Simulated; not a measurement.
# HfS2 (P-3m1): modes against uniaxial strain along c

Wanted: the shifts of the zone-centre modes of HfS2 (P-3m1) with strain.

Program: an electronic-structure code. Level of theory: DFT PBE+D3(BJ), scalar-relativistic, plane waves, PAW; PAW set soft_1. Results are calculated unless marked as measured.

## (1) Starting point

It takes space group P-3m1 (No. 164, trigonal). Conventional cell: a = 3.640 Å, b = 3.640 Å, c = 6.056 Å, α = 90.00°, β = 90.00°, γ = 120.00°. S has 3 Hf at 2.54 Å nearest. Nearest to Hf lie 6 S at 2.54 Å. Farther neighbours and most contacts between anions are not listed.

Structure file:

```cif
data_structure
_symmetry_space_group_name_H-M 'P-3m1'
_symmetry_Int_Tables_number 164
_cell_length_a 3.6397
_cell_length_b 3.6397
_cell_length_c 6.0556
_cell_angle_alpha 90.000
_cell_angle_beta 90.000
_cell_angle_gamma 120.000
_cell_volume 69.47
loop_
_atom_site_label
_atom_site_type_symbol
_atom_site_symmetry_multiplicity
_atom_site_Wyckoff_symbol
_atom_site_fract_x
_atom_site_fract_y
_atom_site_fract_z
_atom_site_occupancy
S1 S 2 d 0.66667 0.33333 0.76395 1
Hf1 Hf 1 a 0.00000 0.00000 0.00000 1
```

## (2) Bringing the structure to rest

Harmonic phonons are second derivatives at a point where the forces vanish, and they are wanted at zero stress, so atoms and cell are relaxed first.

input.yaml

```yaml
crystal:
  lattice:
    - [3.63966418, 0.0, 0.0]
    - [-1.81983209, 3.1520416411, 0.0]
    - [0.0, 0.0, 6.05556247]
  atoms:
    - { symbol: S, position: [0.66666667, 0.33333333, 0.76395205] }
    - { symbol: S, position: [0.33333333, 0.66666667, 0.23604795] }
    - { symbol: Hf, position: [0.0, 0.0, 0.0] }
kpoints:
  mp_grid: { grid: [9, 9, 6] }
hamiltonian:
  xc: pbe
  dispersion: d3bj
  pseudopotentials: { kind: paw, paw: { folder: soft_1 } }
scf:
  occupations: { method: gaussian, width: 0.02 }
output:
  forces: true
  stress: true
  eigenvalues: true
relax:
  adjacent_minimum: "off"
  f_tol: 0.005
  max_steps: 80
  cell: { stress_tol: 0.05 }
```

Started as:

```bash
> dft run input.yaml --threads 4 --pin off --max-ram 10240MiB --backend cpu --events-out ev --progress --plain --runs-dir out
```

Numbers of over 12 decimals in the logs are rounded to 6 here.

The log of the run:

```text
Engine: dft, aarch64-unknown-linux-gnu
Pseudopotentials: kind: paw
Pseudopotential: S, paw, valence charge 6, recommended cutoff 420 eV (normal), soft_1/S.paw
Pseudopotential: Hf, paw, valence charge 26, recommended cutoff 420 eV (normal), soft_1/Hf.paw
Functional definition: PBE
  parameter kappa = 0.804
  parameter beta = 0.066725
  exchange = pbe_x(kappa = kappa, mu = beta*pi^2/3)
  correlation = pbe_c(beta = beta)
Crystal: 3 atoms, lattice volume = 69.472 Å³
Basis set: ecut = 420 eV, 1317 PW (Γ), exchange–correlation on 50×50×90 points (8 copies of the dense FFT grid, shifted against one another)
Bands: 23, of which v1, the nominal top of the filled ones, is band 19 counted from 1 (18 counted from 0)
Symmetry: 12 space group operations
Space group: P-3m1 (ITA 164), of the structure as read, at distance tolerance 4.1e-5 Å
k-points: 62 of 486
Non-local potential: S, projectors of the file, l = 0: 2, l = 1: 2, l = 2: 1
Non-local potential: Hf, projectors of the file, l = 0: 3, l = 1: 2, l = 2: 2, l = 3: 3
PAW form: soft (Blöchl's): semilocal exchange-correlation on the pseudo side does not see the compensation charge
PAW one-centre angular grid: S, 110 points (default); XC on 64 Gauss nodes
PAW one-centre angular grid: Hf, 590 points (default); XC on 64 Gauss nodes
Initial density: superposition of atomic densities (chi_scale 0.1, normalization cell, long waves kept (reshape's long-wave potential 0.09 eV rms))
Initial wavefunctions: pseudopotential atomic-orbital guess
Functional: x = pbe(κ = 0.804, μ = 0.219515), c = pbe(β = 0.066725)
SCF iter   1: F=—  HF=-17533.436944 eV  |F-HF|=—  |Δ(HF+E_count)|=         —  Δρ=5.77e-2  dr2=6.59e0  ethr=3.10e-3  ⟨swp⟩=6.3  Hψ=6768  notcnv=0
preconditioner: auto → Resta (q_TF=auto, 2.467 Å⁻¹)  ε∞=4.9  [insulator: Δε(μ)=0.683 eV  Ē_g=12.367 eV  σ=0.020 eV  W_gap=1.00  n_scr=22 (ndim 8)  ℏωp=24.4 eV  f_vac=0.057  D(μ)=0.00/eV (n_scr^D=0)  ε∞_Penn≈4.9]
SCF iter   2: F=—  HF=-17532.162365 eV  |F-HF|=—  |Δ(HF+E_count)|=    1.27e0  Δρ=2.33e-2  dr2=6.24e-1  ethr=3.10e-3  ⟨swp⟩=3.2  Hψ=3437  notcnv=0
SCF iter   3: F=—  HF=-17531.998888 eV  |F-HF|=—  |Δ(HF+E_count)|=   1.63e-1  Δρ=1.14e-2  dr2=1.30e-1  ethr=1.64e-3  ⟨swp⟩=2.0  Hψ=2601  notcnv=0
SCF iter   4: F=—  HF=-17531.974365 eV  |F-HF|=—  |Δ(HF+E_count)|=   2.45e-2  Δρ=5.39e-3  dr2=2.11e-2  ethr=3.41e-4  ⟨swp⟩=2.7  Hψ=2904  notcnv=0
SCF iter   5: F=—  HF=-17531.976034 eV  |F-HF|=—  |Δ(HF+E_count)|=   1.67e-3  Δρ=1.81e-3  dr2=2.73e-3  ethr=5.56e-5  ⟨swp⟩=2.0  Hψ=2586  notcnv=0
SCF iter   6: F=—  HF=-17531.977728 eV  |F-HF|=—  |Δ(HF+E_count)|=   1.69e-3  Δρ=4.56e-4  dr2=1.97e-4  ethr=7.18e-6  ⟨swp⟩=2.0  Hψ=2603  notcnv=0
SCF iter   7: F=—  HF=-17531.978086 eV  |F-HF|=—  |Δ(HF+E_count)|=   3.57e-4  Δρ=1.19e-4  dr2=1.97e-5  ethr=5.18e-7  ⟨swp⟩=2.0  Hψ=2669  notcnv=0
SCF iter   8: F=—  HF=-17531.978123 eV  |F-HF|=—  |Δ(HF+E_count)|=   3.70e-5  Δρ=2.99e-5  dr2=6.97e-7  ethr=5.18e-8  ⟨swp⟩=2.1  Hψ=2367  notcnv=0
SCF iter   9: F=-17531.978125 eV  HF=-17531.978124 eV  |F-HF|=1.72e-7  |Δ(HF+E_count)|=   1.80e-6  Δρ=8.92e-6  dr2=7.57e-8  ethr=2.63e-10  ⟨swp⟩=8.5  Hψ=8146  notcnv=0
SCF 1 converged in 9 iterations: F = -17531.978125 eV  dr2 = 7.57e-8
  greatest PAW one-centre occupation: 0.999 electrons in one spin orbital (limit 2), on the Hf atom at site 2 (counted from 0), in its partial waves of l = 0
relax step   1: F+E_penalty+E_count = -17531.97812464 eV  Δ(F+E_penalty+E_count) = +0.000e0 eV  max|allowed force component| = 2.308e-1 eV/Å  Δτ_max = 0.0000 Å  P = -0.506 GPa  Ω = 69.472 Å³  (9 SCF iters, dr2 threshold 1.00e-7 eV, accepted)
Crystal: 3 atoms, lattice volume = 63.666 Å³
Basis set: ecut = 420 eV, 1237 PW (Γ), exchange–correlation on 50×50×90 points (8 copies of the dense FFT grid, shifted against one another)
Initial density: handed on by an earlier stage of this run
Initial wavefunctions: those handed on with the density
iter 1 solved again at ethr=5.22e-4 eV; its pass at ethr=3.10e-3 eV (dr2=1.98e-1 eV) is discarded
SCF iter   1: F=—  HF=-17532.015047 eV  |F-HF|=—  |Δ(HF+E_count)|=         —  Δρ=9.49e-3  dr2=2.04e-1  ethr=5.22e-4  ⟨swp⟩=1.1  Hψ=8814  notcnv=0
preconditioner: auto → Resta (q_TF=auto, 2.503 Å⁻¹)  ε∞=5.7  [insulator: Δε(μ)=0.576 eV  Ē_g=11.785 eV  σ=0.020 eV  W_gap=1.00  n_scr=22 (ndim 8)  ℏωp=25.5 eV  f_vac=0.026  D(μ)=0.00/eV (n_scr^D=0)  ε∞_Penn≈5.7]
SCF iter   2: F=—  HF=-17531.976034 eV  |F-HF|=—  |Δ(HF+E_count)|=   3.90e-2  Δρ=4.32e-3  dr2=2.34e-2  ethr=5.22e-4  ⟨swp⟩=2.7  Hψ=2080  notcnv=0
SCF iter   3: F=—  HF=-17531.970794 eV  |F-HF|=—  |Δ(HF+E_count)|=   5.24e-3  Δρ=1.75e-3  dr2=4.18e-3  ethr=6.17e-5  ⟨swp⟩=2.1  Hψ=2569  notcnv=0
SCF iter   4: F=—  HF=-17531.970134 eV  |F-HF|=—  |Δ(HF+E_count)|=   6.59e-4  Δρ=1.06e-3  dr2=8.77e-4  ethr=1.10e-5  ⟨swp⟩=2.0  Hψ=2829  notcnv=0
SCF iter   5: F=—  HF=-17531.970002 eV  |F-HF|=—  |Δ(HF+E_count)|=   1.32e-4  Δρ=4.17e-4  dr2=1.28e-4  ethr=2.31e-6  ⟨swp⟩=2.0  Hψ=2343  notcnv=0
SCF iter   6: F=—  HF=-17531.970098 eV  |F-HF|=—  |Δ(HF+E_count)|=   9.59e-5  Δρ=1.09e-4  dr2=7.27e-6  ethr=3.37e-7  ⟨swp⟩=2.0  Hψ=2192  notcnv=0
SCF iter   7: F=—  HF=-17531.970108 eV  |F-HF|=—  |Δ(HF+E_count)|=   1.08e-5  Δρ=1.84e-5  dr2=3.10e-7  ethr=1.91e-8  ⟨swp⟩=2.0  Hψ=2529  notcnv=0
SCF iter   8: F=-17531.970109 eV  HF=-17531.970109 eV  |F-HF|=4.32e-8  |Δ(HF+E_count)|=   5.69e-7  Δρ=5.88e-6  dr2=3.31e-8  ethr=7.89e-10  ⟨swp⟩=6.7  Hψ=7184  notcnv=0
SCF 2 converged in 8 iterations: F = -17531.970109 eV  dr2 = 3.31e-8
relax step   2: F+E_penalty+E_count = -17531.97010902 eV  Δ(F+E_penalty+E_count) = +8.016e-3 eV  max|allowed force component| = 4.973e-1 eV/Å  Δτ_max = 0.1477 Å  P = -0.525 GPa  Ω = 63.666 Å³  energy of the carried Pulay correction = +1.219e-3 eV  (8 SCF iters, dr2 threshold 3.00e-7 eV, rejected (line search))
Crystal: 3 atoms, lattice volume = 67.248 Å³
Basis set: ecut = 420 eV, 1303 PW (Γ), exchange–correlation on 50×50×90 points (8 copies of the dense FFT grid, shifted against one another)
iter 1 solved again at ethr=1.98e-4 eV; its pass at ethr=3.10e-3 eV (dr2=7.51e-2 eV) is discarded
SCF iter   1: F=—  HF=-17532.017686 eV  |F-HF|=—  |Δ(HF+E_count)|=         —  Δρ=5.83e-3  dr2=7.95e-2  ethr=1.98e-4  ⟨swp⟩=1.6  Hψ=8899  notcnv=0
preconditioner: auto → Resta (q_TF=auto, 2.481 Å⁻¹)  ε∞=5.5  [insulator: Δε(μ)=1.135 eV  Ē_g=11.723 eV  σ=0.020 eV  W_gap=1.00  n_scr=22 (ndim 8)  ℏωp=24.8 eV  f_vac=0.090  D(μ)=0.00/eV (n_scr^D=0)  ε∞_Penn≈5.5]
SCF iter   2: F=—  HF=-17532.001789 eV  |F-HF|=—  |Δ(HF+E_count)|=   1.59e-2  Δρ=2.82e-3  dr2=1.19e-2  ethr=1.98e-4  ⟨swp⟩=2.5  Hψ=2048  notcnv=0
[...]
SCF iter   8: F=—  HF=-17531.999018 eV  |F-HF|=—  |Δ(HF+E_count)|=   3.24e-7  Δρ=3.83e-6  dr2=1.53e-8  ethr=3.68e-10  ⟨swp⟩=2.3  Hψ=2561  notcnv=0
SCF iter   9: F=—  HF=-17531.999018 eV  |F-HF|=—  |Δ(HF+E_count)|=   3.74e-8  Δρ=1.14e-6  dr2=1.42e-9  ethr=4.02e-11  ⟨swp⟩=2.0  Hψ=2507  notcnv=0
SCF iter  10: F=—  HF=-17531.999018 eV  |F-HF|=—  |Δ(HF+E_count)|=   3.83e-9  Δρ=3.05e-7  dr2=9.36e-11  ethr=3.73e-12  ⟨swp⟩=2.4  Hψ=2477  notcnv=0
SCF iter  11: F=-17531.999018 eV  HF=-17531.999018 eV  |F-HF|=0.00e0  |Δ(HF+E_count)|=  2.11e-10  Δρ=5.57e-8  dr2=3.30e-12  ethr=1.00e-12  ⟨swp⟩=7.5  Hψ=7803  notcnv=0
the search or the solves at the SCF's close seem to have found levels that the self-consistency loop had missed (the run counts 1). By its estimate they hold under 1e-12 electrons; where the run keeps them, the occupations were computed again with them
SCF 3 converged in 11 iterations: F = -17531.999018 eV  dr2 = 3.30e-12
relax step   3: F+E_penalty+E_count = -17531.99901768 eV  Δ(F+E_penalty+E_count) = -2.089e-2 eV  max|allowed force component| = 3.848e-2 eV/Å  Δτ_max = 0.0520 Å  P = -0.484 GPa  Ω = 67.248 Å³  energy of the carried Pulay correction = +4.548e-4 eV  (11 SCF iters, accepted)
[...]
relax step   4: F+E_penalty+E_count = -17532.00677738 eV  Δ(F+E_penalty+E_count) = -7.760e-3 eV  max|allowed force component| = 2.301e-2 eV/Å  Δτ_max = 0.0441 Å  P = -0.040 GPa  Ω = 65.146 Å³  energy of the carried Pulay correction = +8.986e-4 eV  (7 SCF iters, dr2 threshold 3.00e-7 eV, accepted)
[...]
relax step   5: F+E_penalty+E_count = -17532.00715063 eV  Δ(F+E_penalty+E_count) = -3.733e-4 eV  max|allowed force component| = 4.462e-3 eV/Å  Δτ_max = 0.0017 Å  P = -0.080 GPa  Ω = 65.076 Å³  energy of the carried Pulay correction = +9.135e-4 eV  (5 SCF iters, dr2 threshold 2.98e-7 eV, accepted)
[...]
relax step   6: F+E_penalty+E_count = -17532.00714510 eV  Δ(F+E_penalty+E_count) = +5.531e-6 eV  max|allowed force component| = 2.363e-2 eV/Å  Δτ_max = 0.0001 Å  P = +0.159 GPa  Ω = 64.927 Å³  energy of the carried Pulay correction = +9.456e-4 eV  (6 SCF iters, dr2 threshold 1.94e-8 eV, rejected (line search))
[...]
relax step   7: F+E_penalty+E_count = -17532.00718245 eV  Δ(F+E_penalty+E_count) = -3.182e-5 eV  max|allowed force component| = 4.887e-4 eV/Å  Δτ_max = 0.0007 Å  P = -0.010 GPa  Ω = 65.006 Å³  energy of the carried Pulay correction = +9.285e-4 eV  (8 SCF iters, accepted)
Basis set: ecut = 420 eV, 1243 PW (Γ), exchange–correlation on 50×50×80 points (8 copies of the dense FFT grid, shifted against one another)
Initial wavefunctions: pseudopotential atomic-orbital guess (no wavefunctions were taken with the density)
iter 1 solved again at ethr=1.01e-6 eV; its pass at ethr=3.10e-3 eV (dr2=3.83e-4 eV) is discarded
SCF iter   1: F=—  HF=-17532.006422 eV  |F-HF|=—  |Δ(HF+E_count)|=         —  Δρ=5.43e-5  dr2=2.89e-7  ethr=1.01e-6  ⟨swp⟩=3.5  Hψ=10892  notcnv=0
eigensolver tolerance schedule: the retry pair's looser diagonalisation over-reported the residual by 1321.90 of it (diagonalisation noise at 0.75 of the residual, at the tolerance the schedule requests for it); recorded, not acted on — ethr = c·dr2/N_el stays at c = 1.0e-1
preconditioner: auto → Resta (q_TF=auto, 2.495 Å⁻¹)  ε∞=5.6  [insulator: Δε(μ)=0.887 eV  Ē_g=11.758 eV  σ=0.020 eV  W_gap=1.00  n_scr=22 (ndim 8)  ℏωp=25.2 eV  f_vac=0.046  D(μ)=0.00/eV (n_scr^D=0)  ε∞_Penn≈5.6]
SCF iter   2: F=—  HF=-17532.006475 eV  |F-HF|=—  |Δ(HF+E_count)|=   5.23e-5  Δρ=4.37e-5  dr2=6.58e-7  ethr=7.61e-10  ⟨swp⟩=3.2  Hψ=3616  notcnv=0
SCF iter   3: F=—  HF=-17532.006475 eV  |F-HF|=—  |Δ(HF+E_count)|=   1.79e-8  Δρ=2.12e-5  dr2=9.07e-8  ethr=7.61e-10  ⟨swp⟩=2.0  Hψ=2557  notcnv=0
SCF iter   4: F=—  HF=-17532.006475 eV  |F-HF|=—  |Δ(HF+E_count)|=   8.77e-8  Δρ=6.42e-6  dr2=1.22e-8  ethr=2.39e-10  ⟨swp⟩=2.0  Hψ=2269  notcnv=0
SCF iter   5: F=—  HF=-17532.006475 eV  |F-HF|=—  |Δ(HF+E_count)|=   8.80e-9  Δρ=1.22e-6  dr2=3.15e-10  ethr=3.20e-11  ⟨swp⟩=2.0  Hψ=2478  notcnv=0
SCF iter   6: F=—  HF=-17532.006475 eV  |F-HF|=—  |Δ(HF+E_count)|=  7.24e-10  Δρ=3.92e-7  dr2=6.32e-11  ethr=1.00e-12  ⟨swp⟩=2.2  Hψ=2619  notcnv=0
SCF iter   7: F=-17532.006475 eV  HF=-17532.006475 eV  |F-HF|=3.64e-12  |Δ(HF+E_count)|=  7.28e-12  Δρ=1.06e-7  dr2=6.87e-12  ethr=1.00e-12  ⟨swp⟩=7.0  Hψ=7469  notcnv=0
SCF 8 converged in 7 iterations: F = -17532.006475 eV  dr2 = 6.87e-12
relax step   8: F+E_penalty+E_count = -17532.00647466 eV  Δ(F+E_penalty+E_count) = +7.078e-4 eV  max|allowed force component| = 9.804e-4 eV/Å  Δτ_max = 0.0000 Å  P = -0.018 GPa  Ω = 65.006 Å³  stress off target by 2.17e-2 GPa  SCF on the basis re-selected at this cell (its energy is not comparable with the rows above)  (7 SCF iters)
basis re-selected at this cell: Δ(F+E_penalty+E_count) = +7.078e-4 eV, ΔP = -0.008 GPa vs the last step (what re-selecting the basis moved, of the pressure what is left beyond the Pulay correction that the steps carried, after the strain that the cell walked since its last selection, with what the two solves' SCF thresholds leave and, on support functions, any second-order correction that the steps lacked; it is no measure of the basis error at this ecutwfc). The dense FFT grid was sized anew with the basis: this SCF ran on 25×25×40 points, the steps before it on 25×25×45, so part of this shift can come from that change (see relax.cell in the input reference). [rest of the remark cut]
SCF converged after 7 iterations
Free energy (F): -17532.006475 eV
Harris-Foulkes:  -17532.006475 eV  (|F-HF|=3.64e-12)
Internal energy: -17532.006475 eV  (E = F + TS)
E sigma→0 (E₀):  -17532.006475 eV
Fermi energy:    9.491177 eV
--- Per-component energies (eV) ---
  E_band       = -214.016150
  E_kinetic    = 617.047717
  E_local      = -9293.446646  (includes V_loc(G=0)·N_el)
  E_nonlocal   = 130.110112
  E_hartree    = 4415.686797
  E_xc         = -444.268882
  E_vxc        = -420.077336  (∫ρ·V_xc dr)
  E_paw        = -8914.901037  (= ΣΔE_a)
  E_vpaw       = -79.023688  (= ΣTr[D̂ρ^β])
  E_aug_tail   = 0.000080  (compensation charges beyond the density's cutoff)
  E_ewald      = -4041.213002
  E_disp       = -1.021616  (pairwise vdW)
  E_smearing   = -0.000000  (= −TS)
  E_closure    = 0.000000  (closes the sum)
  Σ components = -17532.006475   (vs F -17532.006475, Δ=0.00e0)
--- Forces (eV/Å), atoms counted from 1 ---
  atom   1  S     -0.00000000    -0.00000000    -0.00098039
  atom   2  S     -0.00000000     0.00000000     0.00098039
  atom   3  Hf    -0.00000000     0.00000000     0.00000000
  max |Σ_I F_I| component: 1.85e-17 eV/Å
--- Stress (GPa, compression-positive) ---
       -0.015811       0.000000       0.000000
        0.000000      -0.015811      -0.000000
        0.000000      -0.000000      -0.021719
  P = ⅓ Tr σ = -0.0178 GPa (-0.178 kbar)
--- Band table (eV; the first three rows and the last of 62) ---
  k-point 0: bands = [... 15 lower, 6.1431, 8.8734, 8.8734, 9.0483, 10.9012, 10.9012, 11.4545, 14.2106]
  k-point 1: bands = [... 15 lower, 6.1564, 8.5455, 8.8278, 8.8278, 10.8873, 10.8873, 11.5921, 14.3353]
  k-point 2: bands = [... 15 lower, 6.1839, 7.5685, 8.7386, 8.7386, 10.8591, 10.8591, 11.7255, 14.6052]
  k-point 61: bands = [... 15 lower, 5.1992, 6.5851, 7.0874, 7.0874, 11.7548, 12.2028, 12.2028, 15.2754]
--- Relaxed structure (7 steps of the walk, 5 accepted, 1 SCFs on fresh bases) ---
  F+E_penalty+E_count = -17532.00647466 eV   max|allowed force component| = 9.804e-4 eV/Å   (the final SCF, on the basis selected at the relaxed cell)
  cell:  # Å, volume = 65.0064 Å³
    - [3.606457, 0, -1.510918106700739e-17]
    - [-1.803228, 3.123283, 7.554590533503692e-18]
    - [-2.513819553048891e-17, 0, 5.771175]
  atoms:
    - { symbol: S, position: [0.666667, 0.333333, 0.747681] }
    - { symbol: S, position: [0.333333, 0.666667, 0.252319] }
    - { symbol: Hf, position: [0, 0, 3.8195702646854915e-19] }
```

It took 12 s on 4 threads of Arm Neoverse V2, shared host; peak memory 0.43 GiB.

Step by step:

```
step  energy less that of the first step (eV)  largest force component (eV/Å)  pressure (GPa)  volume (Å³)
   1                                   0.0000                          0.2308           -0.51        69.47
   2                                   0.0080                          0.4973           -0.52        63.67
   3                                  -0.0209                          0.0385           -0.48        67.25
   4                                  -0.0287                          0.0230           -0.04        65.15
   5                                  -0.0290                          0.0045           -0.08        65.08
   6                                  -0.0290                          0.0236            0.16        64.93
   7                                  -0.0291                          0.0005           -0.01        65.01
  8*                                  -0.0283                          0.0010           -0.02        65.01
```

Relaxation steps marked * repeat the geometry before them on a plane-wave basis chosen anew for their cell, so energy and pressure can jump there. Relaxation steps 2, 6 were tried and not accepted.

Forces are held to the 12 operations that the run works with; a distortion that breaks them can't arise in this run.

```
conventional cell, symmetrised  before  after  change
                         a (Å)   3.640  3.606  -0.9 %
                         b (Å)   3.640  3.606  -0.9 %
                         c (Å)   6.056  5.771  -4.7 %
              volume (Å³/atom)   23.16  21.67  -6.4 %
```

The atoms that moved most (Å, as changes of fractional coordinates times the final cell):

```
atom     dx     dy      dz  length
  S2  0.000  0.000   0.094   0.094
  S1  0.000  0.000  -0.094   0.094
```

The relaxed structure:

```
S Hf
1.0
     3.60646    0.00000    0.00000
    -1.80323    3.12328    0.00000
     0.00000    0.00000    5.77117
S Hf
2 1
Direct
  0.66667 0.33333 0.74768
  0.33333 0.66667 0.25232
  0.00000 0.00000 0.00000
```

Numbers from this step:

```yaml
pressure: -0.01778 GPa
gap_on_the_k_mesh: 0.8865 eV
volume_per_atom: 21.67 Å³
```

In this step the volume went from 23.16 to 21.67 Å³/atom.

## (3) Tight relaxation

A first tight relaxation and response on 9×9×6 k points, not shown, drew a warning on the mesh, so the tight relaxation is repeated on 12×12×8 points.

input.yaml, the sections that differ from step 2:

```yaml
crystal:
  lattice:
    - [3.6060426094, 0.0, 0.0]
    - [-1.8030213047, 3.1229245068, 0.0]
    - [0.0, 0.0, 5.7679269938]
  atoms:
    - { symbol: S, position: [0.6666666667, 0.3333333333, 0.747524235] }
    - { symbol: S, position: [0.3333333333, 0.6666666667, 0.252475765] }
    - { symbol: Hf, position: [0.0, 0.0, 0.0] }
kpoints:
  mp_grid: { grid: [12, 12, 8] }
scf:
  occupations: { method: fixed }
relax:
  adjacent_minimum: "off"
  f_tol: 0.001
  max_steps: 60
  cell: { stress_tol: 0.01 }
# hamiltonian, output: as in step 2
```

The log of the run:

```text
[...]
Crystal: 3 atoms, lattice volume = 64.955 Å³
Basis set: ecut = 420 eV, 1243 PW (Γ), exchange–correlation on 50×50×80 points (8 copies of the dense FFT grid, shifted against one another)
Bands: 23, of which v1, the nominal top of the filled ones, is band 19 counted from 1 (18 counted from 0)
Symmetry: 12 space group operations
[...]
k-points: 131 of 1152
[...]
k-point 130: bands = [... 15 lower, 5.2139, 6.5956, 7.1013, 7.1013, 11.7722, 12.2165, 12.2165, 15.2941]
--- Relaxed structure (3 steps of the walk, 2 accepted, 1 SCFs on fresh bases) ---
[...]
cell:  # Å, volume = 64.9439 Å³
    - [3.605677, 0, 0]
    - [-1.802838, 3.122608, 0]
    - [0, 0.0, 5.768115]
  atoms:
    - { symbol: S, position: [0.666667, 0.333333, 0.747481] }
    - { symbol: S, position: [0.333333, 0.666667, 0.252519] }
    - { symbol: Hf, position: [0, 0, 0.0] }
[key lines of the parts left out:]
SCF converged after 10 iterations
Free energy (F): -17532.007286 eV
Fermi energy:    9.065483 eV
P = ⅓ Tr σ = 0.0002 GPa (0.002 kbar)
```

Elapsed: 10 s, on 4 threads; peak memory 0.47 GiB.

Little changed from the start: no atom moved by 0.005 Å and no cell edge by 0.1 %.

Numbers from this step:

```
pressure          : 2.10e-4 GPa
gap on the k-mesh : 0.8493 eV
volume per atom   : 21.65 Å³
```

The largest force component left is 0.064 meV/Å and the pressure is 0.000 GPa, within the tolerances set. The cell now holds 21.65 Å³/atom.

(Part 1 of 3 ends here.)

[Logs are printed without paths, hosts, clocks, repeated set-up lines and the standing remarks that a program may print on its own settings, such as how far it seeks lower states.]

[Hosts, paths, dates, database ids (printed as entryN), source tags and the programs' standing remarks are cut or masked in the printed files.]
